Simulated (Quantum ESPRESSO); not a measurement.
# Collinear magnetic orders of FeGe2 with Quantum ESPRESSO

Wanted: the moments of FeGe2 and the energy of each order that was tried.

Main program and level: Quantum ESPRESSO 7.5; PBE; plane waves with GBRV 1.5 PBE potentials, no spin-orbit coupling.

**What experiment says.**

For FeGe2, tetragonal Al2Cu type (bulk crystal), “Frustration-induced diffusive scattering anomaly and dimension change in rm FeGe2” (2021, arxiv:2108.06882) quotes earlier work: moment (ordered moment per Fe atom, in the basal plane) 1.2 μB [literature value quoted in the introduction; measurement temperature not given, exact …].

### Step 1. Starting point

The structure is tetragonal, space group I4/mcm (No. 140). Conventional cell: a = 5.919 Å, b = 5.919 Å, c = 4.903 Å, α = 90.00°, β = 90.00°, γ = 90.00°. Nearest to Fe lie 2 Fe at 2.45 Å and 8 Ge at 2.55 Å. Ge has 4 Fe at 2.55 Å and 1 Ge at 2.59 Å nearest. Farther neighbours are not listed.

The cell comes from Materials Project 2023-11-01, a database of computed structures, and need not be the stable phase.

### Step 2. Run 1, typed as ferro ++

The signs are those of the starting moments on the seeded atoms, the atoms that are given a moment.

The input, pw.in:

```
&CONTROL
  calculation = 'scf'
  prefix = 'pwscf'
  outdir = './tmp'
  pseudo_dir = './pseudo'
  disk_io = 'nowf'
/
&SYSTEM
  ibrav = 0
  celldm(1) = 8
  nat = 6
  ntyp = 2
  ecutwfc = 40
  ecutrho = 280
  nbnd = 59
  occupations = 'smearing'
  smearing = 'fd'
  degauss = 0.00367493
  nspin = 2
  starting_magnetization(1) = 0.175
  starting_magnetization(2) = 0
/
&ELECTRONS
  conv_thr = 1.2d-08
  electron_maxstep = 150
  mixing_beta = 0.3
/
ATOMIC_SPECIES
Fe     55.8450 fe_pbe_v1.5.uspp.F.UPF
Ge     72.6300 ge_pbe_v1.4.uspp.F.UPF
CELL_PARAMETERS alat
  -0.6990939194428    0.6990939194428    0.5790600387479
   0.6990939194428   -0.6990939194428    0.5790600387479
   0.6990939194428    0.6990939194428   -0.5790600387479
ATOMIC_POSITIONS crystal
Fe      0.7500000000    0.7500000000    0.0000000000
Fe      0.2500000000    0.2500000000    0.0000000000
Ge      0.1548926100    0.6548926100    0.8097852200
Ge      0.3451073900    0.1548926100    0.5000000000
Ge      0.6548926100    0.8451073900    0.5000000000
Ge      0.8451073900    0.3451073900    0.1902147800
K_POINTS automatic
8 8 8 0 0 0
```

Launch:

```
$ OMP_NUM_THREADS=1 mpirun -n 8 pw.x -nk 8 -in pw.in > pw.out
```

The program printed:

```text
Program PWSCF v.7.5 starts

     Message from routine setup:
     using ibrav=0 with symmetry is DISCOURAGED, use correct ibrav instead

     K-points division:     npool     =       8
     Subspace diagonalization in iterative solution of the eigenvalue problem:

     G-vector sticks info
     --------------------
     sticks:   dense  smooth     PW     G-vecs:    dense   smooth      PW
     Sum        1635     937    313                45933    19899    3935

     Using Slab Decomposition

     bravais-lattice index     =            0
     lattice parameter (alat)  =       8.0000  a.u.
     unit-cell volume          =     579.5950 (a.u.)^3
     number of atoms/cell      =            6
     number of atomic types    =            2
     number of electrons       =        88.00
     number of Kohn-Sham states=           59
     kinetic-energy cutoff     =      40.0000  Ry
     charge density cutoff     =     280.0000  Ry
     scf convergence threshold =      1.2E-08
     mixing beta               =       0.3000
     number of iterations used =            8  plain     mixing
     Exchange-correlation=  SLA  PW   PBX  PBC
                           (   1   4   3   4   0   0   0)

     celldm(1)=   8.000000  celldm(2)=   0.000000  celldm(3)=   0.000000
     celldm(4)=   0.000000  celldm(5)=   0.000000  celldm(6)=   0.000000

     crystal axes: (cart. coord. in units of alat)
               a(1) = (  -0.699094   0.699094   0.579060 )
               a(2) = (   0.699094  -0.699094   0.579060 )
               a(3) = (   0.699094   0.699094  -0.579060 )

     reciprocal axes: (cart. coord. in units 2 pi/alat)
               b(1) = (  0.000000  0.715211  0.863468 )
               b(2) = (  0.715211  0.000000  0.863468 )
               b(3) = (  0.715211  0.715211  0.000000 )

     PseudoPot. # 1 for Fe read from file:
     fe_pbe_v1.5.uspp.F.UPF
     Pseudo is Ultrasoft + core correction, Zval = 16.0
     Generated by new atomic code, or converted to UPF format
     Using radial grid of  861 points,  6 beta functions with:
                l(1) =   0
                l(2) =   0
                l(3) =   1
                l(4) =   1
                l(5) =   2
                l(6) =   2
     Q(r) pseudized with  8 coefficients,  rinner =    1.000   1.000   1.000
                                                       1.000   1.000

     PseudoPot. # 2 for Ge read from file:
     ge_pbe_v1.4.uspp.F.UPF
     Pseudo is Ultrasoft + core correction, Zval = 14.0
     Generated by new atomic code, or converted to UPF format
     Using radial grid of  873 points,  6 beta functions with:
                l(1) =   0
                l(2) =   0
                l(3) =   1
                l(4) =   1
                l(5) =   2
                l(6) =   2
     Q(r) pseudized with  8 coefficients,  rinner =    1.400   1.400   1.400
                                                       1.400   1.400

     atomic species   valence    mass     pseudopotential
     Fe               16.00    55.84500     Fe( 1.00)
     Ge               14.00    72.63000     Ge( 1.00)

     Starting magnetic structure
     atomic species   magnetization
     Fe              0.175
     Ge              0.000

     16 Sym. Ops., with inversion, found ( 8 have fractional translation)

   Cartesian axes

     site n.     atom                  positions (alat units)
         1        Fe     tau(   1) = (   0.0000000   0.0000000   0.8685901  )
         2        Fe     tau(   2) = (   0.0000000   0.0000000   0.2895300  )
         3        Ge     tau(   3) = (   0.9156629   0.2165690  -0.0000000  )
         4        Ge     tau(   4) = (   0.2165690   0.4825250   0.0000000  )
         5        Ge     tau(   5) = (   0.4825250   0.2165690   0.5790600  )
         6        Ge     tau(   6) = (  -0.2165690   0.4825250   0.5790600  )

     number of k points=    59  Fermi-Dirac smearing, width (Ry)=  0.0037
                       cart. coord. in units 2pi/alat
        k(    1) = (   0.0000000   0.0000000   0.0000000), wk =   0.0019531
        k(    2) = (   0.0894014   0.0894014   0.0000000), wk =   0.0078125
        k(    3) = (   0.1788029   0.1788029   0.0000000), wk =   0.0078125
        k(    4) = (   0.2682043   0.2682043   0.0000000), wk =   0.0078125
        k(    5) = (  -0.3576057  -0.3576057   0.0000000), wk =   0.0039062
        [... 54 further k-points ...]

     Dense  grid:    45933 G-vectors     FFT dimensions: (  50,  50,  50)

     Smooth grid:    19899 G-vectors     FFT dimensions: (  40,  40,  40)

     Check: negative core charge=   -0.000021
     Generating pointlists ...
     new r_m :   0.2389 (alat units)  1.9109 (a.u.) for type    1
     new r_m :   0.2487 (alat units)  1.9898 (a.u.) for type    2

     Initial potential from superposition of free atoms

     starting charge      85.9965, renormalised to      88.0000
     Starting wfcs are   62 randomized atomic wfcs

     Self-consistent Calculation

     iteration #  1     ecut=    40.00 Ry     beta= 0.30
     Davidson diagonalization with overlap
     ethr =  1.00E-02,  avg # of iterations =  4.0

     total energy              =   -1351.38644089 Ry
     estimated scf accuracy    <      11.58309744 Ry

     total magnetization       =     0.87 Bohr mag/cell
     absolute magnetization    =     1.35 Bohr mag/cell

     iteration #  2     ecut=    40.00 Ry     beta= 0.30
     Davidson diagonalization with overlap
     ethr =  1.00E-02,  avg # of iterations =  2.2

     total energy              =   -1352.25663562 Ry
     estimated scf accuracy    <      39.65774290 Ry

     total magnetization       =     0.60 Bohr mag/cell
     absolute magnetization    =     1.08 Bohr mag/cell

     iteration #  3     ecut=    40.00 Ry     beta= 0.30
     Davidson diagonalization with overlap
     ethr =  1.00E-02,  avg # of iterations =  2.1

     total energy              =   -1355.24156350 Ry
     estimated scf accuracy    <       0.32266615 Ry

     total magnetization       =     2.62 Bohr mag/cell
     absolute magnetization    =     3.30 Bohr mag/cell

     [... further iterations left out ...]

     iteration # 12     ecut=    40.00 Ry     beta= 0.30
     Davidson diagonalization with overlap
     ethr =  7.09E-09,  avg # of iterations =  1.7

     total energy              =   -1355.31857478 Ry
     estimated scf accuracy    <       0.00000068 Ry

     total magnetization       =     2.50 Bohr mag/cell
     absolute magnetization    =     3.21 Bohr mag/cell

     iteration # 13     ecut=    40.00 Ry     beta= 0.30
     Davidson diagonalization with overlap
     ethr =  7.74E-10,  avg # of iterations =  2.5

     total energy              =   -1355.31857546 Ry
     estimated scf accuracy    <       0.00000067 Ry

     total magnetization       =     2.49 Bohr mag/cell
     absolute magnetization    =     3.20 Bohr mag/cell

     iteration # 14     ecut=    40.00 Ry     beta= 0.30
     Davidson diagonalization with overlap
     ethr =  7.61E-10,  avg # of iterations =  2.6

     total energy              =   -1355.31857599 Ry
     estimated scf accuracy    <       0.00000001 Ry

     total magnetization       =     2.49 Bohr mag/cell
     absolute magnetization    =     3.19 Bohr mag/cell

     iteration # 15     ecut=    40.00 Ry     beta= 0.30
     Davidson diagonalization with overlap
     ethr =  1.70E-11,  avg # of iterations =  2.2

     Magnetic moment per site  (integrated on atomic sphere of radius R)
     atom   1 (R=0.239)  charge= 14.4601  magn=  1.3947
     atom   2 (R=0.239)  charge= 14.4601  magn=  1.3947
     atom   3 (R=0.249)  charge= 12.0135  magn= -0.0454
     atom   4 (R=0.249)  charge= 12.0135  magn= -0.0454
     atom   5 (R=0.249)  charge= 12.0135  magn= -0.0454
     atom   6 (R=0.249)  charge= 12.0135  magn= -0.0454

     End of self-consistent calculation

     Number of k-points >= 100: set verbosity='high' to print the bands.

     the Fermi energy is    14.9630 ev

!    total energy              =   -1355.31857604 Ry
     estimated scf accuracy    <          2.3E-09 Ry
     smearing contrib. (-TS)   =      -0.00183758 Ry
     internal energy E=F+TS    =   -1355.31673846 Ry

     The total energy is F=E-TS. E is the sum of the following terms:
     one-electron contribution =    -686.78640431 Ry
     hartree contribution      =     423.91108935 Ry
     xc contribution           =    -291.98060021 Ry
     ewald contribution        =    -800.46082329 Ry

     total magnetization       =     2.49 Bohr mag/cell
     absolute magnetization    =     3.19 Bohr mag/cell

     convergence has been achieved in  15 iterations

=------------------------------------------------------------------------------=
   JOB DONE.
=------------------------------------------------------------------------------=
```

Wall time 5.8 min (8 MPI ranks of Intel Xeon at 2.50GHz (Skylake/Cascade Lake), shared host); peak memory 1.1 GiB.

Spin moment in the atom's sphere by atom:

```csv
atom,spin moment in the atom's sphere (μB)
Fe1,1.39
Fe2,1.39
Ge3,-0.05
Ge4,-0.05
Ge5,-0.05
Ge6,-0.05
```

Numbers from this step:

- smearing term TS: 0.02500 eV
- magnetization: 2.486 μB
- absolute magnetization: 3.194 μB
- final state: ferromagnetic

### Step 3. Run 2, typed as antiferro +−

pw.in: that of step 2 with these lines changed.

```diff
@@ -11,6 +11,6 @@
   nat = 6
-  ntyp = 2
+  ntyp = 3
   ecutwfc = 40
   ecutrho = 280
-  nbnd = 59
+  nbnd = 56
   occupations = 'smearing'
@@ -20,3 +20,4 @@
   starting_magnetization(1) = 0.175
-  starting_magnetization(2) = 0
+  starting_magnetization(2) = -0.175
+  starting_magnetization(3) = 0
 /
@@ -28,3 +29,4 @@
 ATOMIC_SPECIES
-Fe     55.8450 fe_pbe_v1.5.uspp.F.UPF
+Fe1    55.8450 fe_pbe_v1.5.uspp.F.UPF
+Fe2    55.8450 fe_pbe_v1.5.uspp.F.UPF
 Ge     72.6300 ge_pbe_v1.4.uspp.F.UPF
@@ -35,4 +37,4 @@
 ATOMIC_POSITIONS crystal
-Fe      0.7500000000    0.7500000000    0.0000000000
-Fe      0.2500000000    0.2500000000    0.0000000000
+Fe1     0.7500000000    0.7500000000    0.0000000000
+Fe2     0.2500000000    0.2500000000    0.0000000000
 Ge      0.1548926100    0.6548926100    0.8097852200
```

The program printed:

```text
[banner, memory and clock lines left out]
Program PWSCF v.7.5 starts

     Message from routine setup:
     using ibrav=0 with symmetry is DISCOURAGED, use correct ibrav instead

     bravais-lattice index     =            0
     lattice parameter (alat)  =       8.0000  a.u.
     unit-cell volume          =     579.5950 (a.u.)^3
     number of atoms/cell      =            6
     number of atomic types    =            3
     number of electrons       =        88.00
     number of Kohn-Sham states=           56
     kinetic-energy cutoff     =      40.0000  Ry
     charge density cutoff     =     280.0000  Ry
     scf convergence threshold =      1.2E-08
     mixing beta               =       0.3000
     number of iterations used =            8  plain     mixing
     Exchange-correlation=  SLA  PW   PBX  PBC
                           (   1   4   3   4   0   0   0)

     celldm(1)=   8.000000  celldm(2)=   0.000000  celldm(3)=   0.000000
     celldm(4)=   0.000000  celldm(5)=   0.000000  celldm(6)=   0.000000

     crystal axes: (cart. coord. in units of alat)
               a(1) = (  -0.699094   0.699094   0.579060 )
               a(2) = (   0.699094  -0.699094   0.579060 )
               a(3) = (   0.699094   0.699094  -0.579060 )

     reciprocal axes: (cart. coord. in units 2 pi/alat)
               b(1) = (  0.000000  0.715211  0.863468 )
               b(2) = (  0.715211  0.000000  0.863468 )
               b(3) = (  0.715211  0.715211  0.000000 )

     PseudoPot. # 1 for Fe read from file:
     fe_pbe_v1.5.uspp.F.UPF
     Pseudo is Ultrasoft + core correction, Zval = 16.0

     PseudoPot. # 2 for Fe read from file:
     fe_pbe_v1.5.uspp.F.UPF
     Pseudo is Ultrasoft + core correction, Zval = 16.0

     PseudoPot. # 3 for Ge read from file:
     ge_pbe_v1.4.uspp.F.UPF
     Pseudo is Ultrasoft + core correction, Zval = 14.0

     atomic species   valence    mass     pseudopotential
     Fe1              16.00    55.84500     Fe( 1.00)
     Fe2              16.00    55.84500     Fe( 1.00)
     Ge               14.00    72.63000     Ge( 1.00)

     Starting magnetic structure
     atomic species   magnetization
     Fe1             0.175
     Fe2            -0.175
     Ge              0.000

      8 Sym. Ops. (no inversion) found ( 4 have fractional translation)

   Cartesian axes

     site n.     atom                  positions (alat units)
         1        Fe1    tau(   1) = (   0.0000000   0.0000000   0.8685901  )
         2        Fe2    tau(   2) = (   0.0000000   0.0000000   0.2895300  )
         3        Ge     tau(   3) = (   0.9156629   0.2165690  -0.0000000  )
         4        Ge     tau(   4) = (   0.2165690   0.4825250   0.0000000  )
         5        Ge     tau(   5) = (   0.4825250   0.2165690   0.5790600  )
         6        Ge     tau(   6) = (  -0.2165690   0.4825250   0.5790600  )

     number of k points=    59  Fermi-Dirac smearing, width (Ry)=  0.0037
                       cart. coord. in units 2pi/alat
        k(    1) = (   0.0000000   0.0000000   0.0000000), wk =   0.0019531
        k(    2) = (   0.0894014   0.0894014   0.0000000), wk =   0.0078125
        k(    3) = (   0.1788029   0.1788029   0.0000000), wk =   0.0078125
        k(    4) = (   0.2682043   0.2682043   0.0000000), wk =   0.0078125
        k(    5) = (  -0.3576057  -0.3576057   0.0000000), wk =   0.0039062
        [... 54 further k-points ...]

     Dense  grid:    45933 G-vectors     FFT dimensions: (  50,  50,  50)

     Smooth grid:    19899 G-vectors     FFT dimensions: (  40,  40,  40)

     Check: negative core charge=   -0.000021
     Generating pointlists ...
     new r_m :   0.2389 (alat units)  1.9109 (a.u.) for type    1
     new r_m :   0.2389 (alat units)  1.9109 (a.u.) for type    2
     new r_m :   0.2487 (alat units)  1.9898 (a.u.) for type    3

     Initial potential from superposition of free atoms

     starting charge      85.9965, renormalised to      88.0000
     Starting wfcs are   62 randomized atomic wfcs

     Self-consistent Calculation

     iteration #  1     ecut=    40.00 Ry     beta= 0.30
     Davidson diagonalization with overlap
     ethr =  1.00E-02,  avg # of iterations =  2.5

     total energy              =   -1351.35325395 Ry
     estimated scf accuracy    <      11.64379784 Ry

     total magnetization       =     0.00 Bohr mag/cell
     absolute magnetization    =     1.36 Bohr mag/cell

     iteration #  2     ecut=    40.00 Ry     beta= 0.30
     Davidson diagonalization with overlap
     ethr =  1.00E-02,  avg # of iterations =  2.3

     total energy              =   -1352.30484513 Ry
     estimated scf accuracy    <      39.51158012 Ry

     total magnetization       =     0.00 Bohr mag/cell
     absolute magnetization    =     0.93 Bohr mag/cell

     [... further iterations left out ...]

     iteration # 17     ecut=    40.00 Ry     beta= 0.30
     Davidson diagonalization with overlap
     ethr =  3.34E-11,  avg # of iterations =  2.0

     total energy              =   -1355.29587920 Ry
     estimated scf accuracy    <       0.00000003 Ry

     total magnetization       =     0.00 Bohr mag/cell
     absolute magnetization    =     2.78 Bohr mag/cell

     iteration # 18     ecut=    40.00 Ry     beta= 0.30
     Davidson diagonalization with overlap
     ethr =  3.05E-11,  avg # of iterations =  1.5

     Magnetic moment per site  (integrated on atomic sphere of radius R)
     atom   1 (R=0.239)  charge= 14.4656  magn=  1.1749
     atom   2 (R=0.239)  charge= 14.4657  magn= -1.1745
     atom   3 (R=0.249)  charge= 12.0142  magn= -0.0000
     atom   4 (R=0.249)  charge= 12.0142  magn= -0.0000
     atom   5 (R=0.249)  charge= 12.0142  magn= -0.0000
     atom   6 (R=0.249)  charge= 12.0142  magn= -0.0000

     End of self-consistent calculation

     Number of k-points >= 100: set verbosity='high' to print the bands.

     the Fermi energy is    14.8266 ev

!    total energy              =   -1355.29587920 Ry
     estimated scf accuracy    <       0.00000001 Ry
     smearing contrib. (-TS)   =      -0.00343855 Ry
     internal energy E=F+TS    =   -1355.29244065 Ry

     The total energy is F=E-TS. E is the sum of the following terms:
     one-electron contribution =    -686.89832046 Ry
     hartree contribution      =     424.02128796 Ry
     xc contribution           =    -291.95458487 Ry
     ewald contribution        =    -800.46082329 Ry

     total magnetization       =     0.00 Bohr mag/cell
     absolute magnetization    =     2.78 Bohr mag/cell

     convergence has been achieved in  18 iterations
```

The job ended after 6 min (8 MPI ranks; peak memory 1.1 GiB).

Spin moment in the atom's sphere by atom:

| atom | spin moment in the atom's sphere (μB) |
| --- | --- |
| Fe1 | 1.17 |
| Fe2 | -1.17 |
| Ge3 | 0.00 |
| Ge4 | 0.00 |
| Ge5 | 0.00 |
| Ge6 | 0.00 |

Read from the output:

- smearing term TS: 0.04678 eV
- magnetization: 0 μB
- absolute magnetization: 2.779 μB
- final state: antiferromagnetic

[end of part 1 of 2]

[Logs and program files are shortened in this print: banners, set-up blocks, solver, clock and traceback lines can be left out without a mark of their own.]

[Logs are printed without paths, hosts, clocks, repeated set-up lines and the standing remarks that a program may print on its own settings, such as how far it seeks lower states.]

[Hosts, paths, dates, database ids (printed as entryN), source tags and the programs' standing remarks are cut or masked in the printed files.]

[Where a cell is said to come from a database of computed structures, the database is the Materials Project.]
